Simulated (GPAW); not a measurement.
# O K ELNES/XANES of LiTiO2 (R3m) from DFT, part 3 of 3

Wanted: the O K-edge spectrum of LiTiO2 (R3m), site by site, with its photon-energy scale.

GPAW 26.7.0; X-ray absorption from dipole matrix elements to empty bands, plane-wave PAW LDA.

So far. Step 7 (Spectrum with XCH, O atom 3): Main maxima below 24 eV (height): 0.8 eV (1.12), 3.0 eV (2.31), 5.1 eV (1.85), 9.4 eV (2.08) and 23.2 eV (0.71).  Step 7 (Spectrum with XCH, O atom 3): The total-energy difference is 534.87 eV. With the free-atom term of -8.83 eV for this edge, the photon energy is 526.04 eV.

### Step 11. Spectrum with XCH, O atom 2

Another set-up is tried: cutoff (eV) to 120.

File xas.py:

```python
import numpy as np
from ase import Atoms
from ase.parallel import parprint, paropen
from gpaw import GPAW, PW, FermiDirac, Mixer, MixerDif, setup_paths
from gpaw.test import gen
setup_paths.insert(0, '.')
gen('O', name='fch1s', xcname='LDA', corehole=(1, 0, 1), write_xml=True)
from gpaw.mpi import world
world.barrier()

atoms = Atoms('Ti7O14Li7',
    cell=[[4.37613844, -0.84218824, -5.22609084],
     [-2.91742563, -3.36875294, -5.22609084],
     [-1.45871281, 4.21094118, -5.22609084]],
    scaled_positions=[[0.998744, 0.998744, 0.998744],
     [0.14160114, 0.57017257, 0.28445829],
     [0.57017257, 0.28445829, 0.14160114],
     [0.28445829, 0.14160114, 0.57017257],
     [0.71302971, 0.85588686, 0.42731543],
     [0.42731543, 0.71302971, 0.85588686],
     [0.85588686, 0.42731543, 0.71302971],
     [0.588551, 0.588551, 0.588551],
     [0.73140814, 0.15997957, 0.87426529],
     [0.15997957, 0.87426529, 0.73140814],
     [0.87426529, 0.73140814, 0.15997957],
     [0.30283671, 0.44569386, 0.01712243],
     [0.01712243, 0.30283671, 0.44569386],
     [0.44569386, 0.01712243, 0.30283671],
     [0.407353, 0.407353, 0.407353],
     [0.55021014, 0.97878157, 0.69306729],
     [0.97878157, 0.69306729, 0.55021014],
     [0.69306729, 0.55021014, 0.97878157],
     [0.12163871, 0.26449586, 0.83592443],
     [0.83592443, 0.12163871, 0.26449586],
     [0.26449586, 0.83592443, 0.12163871],
     [0.172018, 0.172018, 0.172018],
     [0.31487514, 0.74344657, 0.45773229],
     [0.74344657, 0.45773229, 0.31487514],
     [0.45773229, 0.31487514, 0.74344657],
     [0.88630371, 0.02916086, 0.60058943],
     [0.60058943, 0.88630371, 0.02916086],
     [0.02916086, 0.60058943, 0.88630371]],
    pbc=True)
atoms.calc = calc = GPAW(legacy_gpaw=True, mode=PW(120), xc='LDA', setups={7: 'fch1s'},
    kpts={'size': (3, 3, 3), 'gamma': True}, occupations=FermiDirac(0.1),
    charge=-1, mixer=Mixer(0.1, 5, 50), maxiter=150,
    convergence={'density': 0.0001}, txt='scf.txt')
energy = atoms.get_potential_energy() + calc.get_reference_energy()
ef = calc.get_fermi_level()
out = dict(energy=energy, fermi=ef, forces=atoms.get_forces().tolist())
parprint(f'all-electron energy {energy:.4f} eV, Fermi level {ef:.4f} eV')
ev = np.array([[calc.get_eigenvalues(k, s) for k in range(len(calc.get_ibz_k_points()))] for s in range(calc.get_number_of_spins())])
out['homo'], out['lumo'], out['counts'] = ev[ev < ef].max(), ev[ev > ef].min(), sorted(set((ev < ef).sum((0, 2)).tolist()))
out['filled'] = (ev[:, 0] < ef).sum(1).tolist()

from ase.units import Ha
from gpaw.xas import dipole_matrix_elements
nb = int(calc.get_number_of_electrons() / 2) + 198
top, nb = nb, nb + 8 + nb // 12
nscf = calc.fixed_density(kpts={'size': (3, 3, 3), 'gamma': True}, nbands=nb,
    convergence={'bands': top, 'eigenstates': 1e-5}, maxiter=60, txt='nscf.txt')
cell = atoms.cell.array
ops = [cell.T @ U.T @ np.linalg.inv(cell.T) for U in nscf.wfs.kd.symmetry.op_scc]
E = np.arange(-6, 34, 0.1)
fwhm = np.interp(E, [4, 25], [0.9, 3.5])
Y, X, zero, highest = 0, 0, 1e9, 1e9
for spin in range(nscf.get_number_of_spins()):
    wfs = nscf.wfs
    A = dipole_matrix_elements(wfs.setups[7])
    eps = np.zeros((wfs.kd.nibzkpts, nb))
    d = np.zeros((3, A.shape[1], wfs.kd.nibzkpts, nb), complex)
    for kpt in wfs.kpt_u:
        if kpt.s == spin and 7 in kpt.P_ani:
            eps[kpt.k] = kpt.eps_n * Ha
            d[:, :, kpt.k] = (kpt.weight * wfs.nspins / 2) ** 0.5 * np.inner(A, kpt.P_ani[7])
    world.sum(eps)
    world.sum(d)
    T = np.einsum('amkn,bmkn->abkn', d, d.conj()).real
    T = sum(np.einsum('ai,ijkn,bj->abkn', R, T, R) for R in ops) / len(ops)
    empty = eps > ef
    zero, highest = min(zero, eps[empty].min()), min(highest, eps[:, top - 1].min())
    lines = [(eps, T, empty)] if spin == 0 else lines + [(eps, T, empty)]
for eps, T, empty in lines:
    f = np.einsum('aakn->akn', T).reshape(3, -1)
    x = eps.ravel() - zero
    w = np.interp(x, E, fwhm) / 2.35482
    g = np.exp(-0.5 * ((E[:, None] - x) / w) ** 2) / (w * (2 * np.pi) ** 0.5)
    Y = Y + (f * empty.ravel()) @ g.T
    X = X + (f * ~empty.ravel()) @ g.T
out.update(E=E.round(2).tolist(), xas=Y.tolist(), xes=X.tolist(), zero=zero, valid=highest - zero, nk=len(eps), nb=nb)
for i in range(0, len(E), 10):
    parprint(f'{E[i]:7.2f}', *(f'{v:10.3e}' for v in Y[:, i]))
import json
with paropen('out.json', 'w') as f:
    json.dump(out, f)
```

The run is started by

```sh
> OMP_NUM_THREADS=1 mpirun -n 4 gpaw python xas.py
```

It took 64 s on 4 MPI ranks of Arm Neoverse V2, shared host; peak memory 0.29 GiB; 4.2 min of CPU time.

The run finished. A setting was moved off its sound value on purpose, so it serves as a test and not as the result.

The fault put into the input: the cutoff is far too low.

This run also has another mesh (3×3×3 against 4×4×4), so part of the 39 % r.m.s. difference comes from the mesh. The highest intensity below 16 eV goes from 11.0 eV (2.02) to 12.2 eV (1.96).

| E (eV) | first run | this run |
| --- | --- | --- |
| -2.0 | 0.00 | 0.00 |
| -0.5 | 0.13 | 0.10 |
| 1.0 | 1.15 | 1.02 |
| 2.5 | 1.47 | 1.64 |
| 4.0 | 0.58 | 0.78 |
| 5.5 | 1.40 | 1.03 |
| 7.0 | 1.06 | 0.75 |
| 8.5 | 1.33 | 0.74 |
| 10.0 | 1.64 | 1.15 |
| 11.5 | 1.90 | 1.91 |
| 13.0 | 1.04 | 1.81 |
| 14.5 | 0.31 | 0.98 |
| 16.0 | 0.22 | 0.41 |
| 17.5 | 0.43 | 0.41 |
| 19.0 | 0.45 | 0.45 |
| 20.5 | 0.44 | 0.43 |
| 22.0 | 0.54 | 0.43 |
| 23.5 | 0.60 | 0.47 |
| 25.0 | 0.60 | 0.50 |
| 26.5 | 0.66 | 0.54 |
| 28.0 | 0.96 | 0.65 |
| 29.5 | 1.51 | 0.81 |
| 31.0 | 1.76 | 1.03 |

### Step 12. With and without the hole

Both curves are counted from their own zero, so only the shift of weight within the empty states shows.

| E (eV) | no hole | XCH |
| --- | --- | --- |
| -2.0 | 0.00 | 0.00 |
| -1.0 | 0.00 | 0.01 |
| 0.0 | 0.49 | 0.63 |
| 1.0 | 1.19 | 1.15 |
| 2.0 | 0.76 | 0.94 |
| 3.0 | 2.01 | 1.98 |
| 4.0 | 0.73 | 0.58 |
| 5.0 | 0.75 | 1.56 |
| 6.0 | 1.22 | 0.78 |
| 7.0 | 0.60 | 1.06 |
| 8.0 | 1.12 | 1.46 |
| 9.0 | 0.96 | 1.34 |
| 10.0 | 1.00 | 1.64 |
| 11.0 | 1.58 | 2.02 |
| 12.0 | 2.26 | 1.63 |
| 13.0 | 2.05 | 1.04 |
| 14.0 | 1.21 | 0.47 |
| 15.0 | 0.49 | 0.23 |
| 16.0 | 0.26 | 0.22 |
| 17.0 | 0.32 | 0.36 |
| 18.0 | 0.43 | 0.47 |
| 19.0 | 0.43 | 0.45 |
| 20.0 | 0.38 | 0.42 |
| 21.0 | 0.38 | 0.47 |
| 22.0 | 0.42 | 0.54 |
| 23.0 | 0.44 | 0.59 |
| 24.0 | 0.44 | 0.60 |
| 25.0 | 0.43 | 0.60 |
| 26.0 | 0.42 | 0.63 |
| 27.0 | 0.43 | 0.72 |
| 28.0 | 0.49 | 0.96 |
| 29.0 | 0.65 | 1.33 |
| 30.0 | 0.92 | 1.66 |
| 31.0 | 1.21 | 1.76 |
| 32.0 | 1.42 | 1.62 |

With each curve scaled to its own mean, the area from −2 to 6 eV with the hole is 7.3 against 6.7, and the centre of weight from −1 to 20 eV moves by -0.6 eV (first and strongest maxima below 20 eV: 0.8 eV (1.20), 3.2 eV (2.26), 5.7 eV (1.38) and 12.2 eV (2.28) without the hole, 0.9 eV (1.16), 2.9 eV (2.00), 5.2 eV (1.62) and 11.0 eV (2.02) with it); the shape changes all the same, by 40 % r.m.s.

### Step 13. Site by site

| atom | surroundings | onset shift (eV) | energy of the highest intensity below 16 eV |
| --- | --- | --- | --- |
| 2 | 3 Ti at 2.07 Å and 3 Li at 2.13 Å (octahedral, site symmetry 3m) | +0.00 | 11.0 |
| 3 | 3 Ti at 2.06 Å and 3 Li at 2.28 Å (distorted trigonal prismatic, site symmetry 3m) | -0.19 | 3.0 |

On one energy scale, from the first site's zero:

| E (eV) | atom 2 | atom 3 |
| --- | --- | --- |
| -2.0 | 0.00 | 0.00 |
| -1.0 | 0.01 | 0.02 |
| 0.0 | 0.63 | 0.83 |
| 1.0 | 1.15 | 1.09 |
| 2.0 | 0.94 | 1.06 |
| 3.0 | 1.98 | 2.09 |
| 4.0 | 0.58 | 0.75 |
| 5.0 | 1.56 | 1.83 |
| 6.0 | 0.78 | 0.62 |
| 7.0 | 1.06 | 0.87 |
| 8.0 | 1.46 | 1.29 |
| 9.0 | 1.34 | 2.05 |
| 10.0 | 1.64 | 1.59 |
| 11.0 | 2.02 | 1.37 |
| 12.0 | 1.63 | 1.16 |
| 13.0 | 1.04 | 0.87 |
| 14.0 | 0.47 | 0.53 |
| 15.0 | 0.23 | 0.32 |
| 16.0 | 0.22 | 0.27 |
| 17.0 | 0.36 | 0.38 |
| 18.0 | 0.47 | 0.48 |
| 19.0 | 0.45 | 0.49 |
| 20.0 | 0.42 | 0.50 |
| 21.0 | 0.47 | 0.58 |
| 22.0 | 0.54 | 0.67 |
| 23.0 | 0.59 | 0.71 |
| 24.0 | 0.60 | 0.69 |
| 25.0 | 0.60 | 0.65 |
| 26.0 | 0.63 | 0.66 |
| 27.0 | 0.72 | 0.75 |
| 28.0 | 0.96 | 0.98 |
| 29.0 | 1.33 | 1.32 |
| 30.0 | 1.66 | 1.62 |
| 31.0 | 1.76 | 1.77 |
| 32.0 | 1.62 | 1.72 |

### Step 14. Results

* absorber and edge: O K, atom 2 of the ground-state input (counted from 1)
* surroundings: 3 Ti at 2.07 Å and 3 Li at 2.13 Å (octahedral, site symmetry 3m)
* highest intensity below 16 eV: 11.0 eV above the zero, height 2.02
* photon energy of the zero, with the added terms: 526.2 eV (raw 535.1 eV; LDA puts this hole about 4 eV below PBE, itself good to a few eV)

In words: The O K edge of atom 2, with 3 Ti at 2.07 Å and 3 Li at 2.13 Å (octahedral, site symmetry 3m), has its highest intensity of the first 16 eV at 11.0 eV above the zero, near 537 eV in photon energy (LDA puts this hole about 4 eV below PBE, itself good to a few eV), 2.0 times the mean level of the first 20 eV (Gaussian full width 0.9 eV up to 4 eV, rising linearly to 3.5 eV at 25 eV). The O K spectra of the 2 sites differ in shape by up to 23 % r.m.s. after the best shift, and their zeros spread over 0.19 eV. With each curve scaled to its own mean, the area from −2 to 6 eV with the hole is 7.3 against 6.7, and the centre of weight from −1 to 20 eV moves by -0.6 eV (first and strongest maxima below 20 eV: 0.8 eV (1.20), 3.2 eV (2.26), 5.7 eV (1.38) and 12.2 eV (2.28) without the hole, 0.9 eV (1.16), 2.9 eV (2.00), 5.2 eV (1.62) and 11.0 eV (2.02) with it); the shape changes all the same, by 40 % r.m.s. A cell with holes 2.9 Å apart changes the curve by 41 % r.m.s. (32 % after the best shift). At the O K edge of atom 2 polarisation matters most near 2.8 eV, where the curves differ by 0.9 on this scale. 1 further run of this session is left out of this account as redundant. The primitive cell holds an odd number of electrons, so a spin-paired run has to come out metallic; that is right for a metal, but some such compounds are magnetic or distorted insulators. The mesh is coarse (0.26 Å⁻¹ between points), so small maxima may be mesh ripples. The structure is a computed Materials Project entry and may be a hypothetical form.

[Logs are printed without paths, hosts, clocks, repeated set-up lines and the standing remarks that a program may print on its own settings, such as how far it seeks lower states.]

[Hosts, paths, dates, database ids (printed as entryN), source tags and the programs' standing remarks are cut or masked in the printed files.]

[Lists of maxima count a maximum above −3 eV only where it reaches 4 % of the highest in the window and stands out from its surroundings by 2 % of it (1.5 % where it reaches 55 %); shoulders and weaker maxima are passed over, and of the rest the first, up to two pre-edge ones and the few strongest are named.]
